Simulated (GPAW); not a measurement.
The Zn K edge of atom 5 in Al2ZnSe4 (I-4), with 4 Se at 2.44 Å (tetrahedral, site symmetry -4), was computed in 2 ways: full core hole (charged cell) and no core hole. Program and functional: GPAW, LDA, Gaussian full width 1.67 eV up to 4 eV, rising linearly to 3.5 eV at 25 eV; cells of 7 and 14 atoms (the run without a hole in the smaller).

Each run is counted from its own lowest empty level or Fermi level and scaled to a mean of 1 over its first 20 eV.

| E (eV) | run 1 | run 2 |
| --- | --- | --- |
| -2.0 | 0.00 | 0.00 |
| -1.0 | 0.00 | 0.00 |
| 0.0 | 0.07 | 0.06 |
| 1.0 | 0.38 | 0.30 |
| 2.0 | 0.93 | 0.48 |
| 3.0 | 1.34 | 0.71 |
| 4.0 | 1.88 | 1.35 |
| 5.0 | 1.88 | 1.69 |
| 6.0 | 1.28 | 1.36 |
| 7.0 | 0.94 | 1.02 |
| 8.0 | 0.80 | 0.97 |
| 9.0 | 0.86 | 1.05 |
| 10.0 | 1.00 | 1.08 |
| 11.0 | 1.06 | 1.08 |
| 12.0 | 1.04 | 1.13 |
| 13.0 | 0.95 | 1.16 |
| 14.0 | 0.88 | 1.08 |
| 15.0 | 0.86 | 0.98 |
| 16.0 | 0.86 | 0.94 |
| 17.0 | 0.84 | 0.96 |
| 18.0 | 0.82 | 1.00 |
| 19.0 | 0.83 | 1.02 |
| 20.0 | 0.86 | 1.01 |
| 21.0 | 0.87 | 0.97 |
| 22.0 | 0.85 | 0.93 |
| 23.0 | 0.78 | 0.89 |
| 24.0 | 0.72 | 0.87 |
| 25.0 | 0.70 | 0.86 |
| 26.0 | 0.73 | 0.87 |
| 27.0 | 0.78 | 0.88 |
| 28.0 | 0.82 | 0.88 |
| 29.0 | 0.82 | 0.88 |
| 30.0 | 0.78 | 0.87 |
| 31.0 | 0.73 | 0.85 |

Question: Which run is which?

Run 1: full core hole (charged cell) (area from −2 to 6 eV 7.2, main maxima 4.4 eV (2.01), 11.2 eV (1.06), 21.0 eV (0.87) and 28.6 eV (0.82)). Run 2: no core hole (area from −2 to 6 eV 5.3, main maxima 5.0 eV (1.69), 12.8 eV (1.16) and 19.2 eV (1.02)). With each curve scaled to its own mean, the area from −2 to 6 eV with the hole is 7.2 against 5.3, and the centre of weight from −1 to 20 eV moves by -1.0 eV: the hole pulls the absorber's empty states down.

Run times and hardware (GPAW, LDA, Al2ZnSe4, cutoff 430 eV), all on 4 MPI ranks of Arm Neoverse N1, shared host:

| run | atoms | k-mesh | spectrum's k-mesh | empty bands | core hole | wall time |
| --- | --- | --- | --- | --- | --- | --- |
| SCF | 7 | 6×6×6 | – | – | – | 62 s |
| core-level spectrum | 7 | 6×6×6 | 5×5×5 | 101 | – | 2.6 min |
| core-level spectrum | 14 | 3×3×3 | 3×3×3 | 199 | FCH | 4.4 min |

[Hosts, paths, dates, database ids (printed as entryN), source tags and the programs' standing remarks are cut or masked in the printed files.]

[Lists of maxima count a maximum above −3 eV only where it reaches 4 % of the highest in the window and stands out from its surroundings by 2 % of it (1.5 % where it reaches 55 %); shoulders and weaker maxima are passed over, and of the rest the first, up to two pre-edge ones and the few strongest are named.]
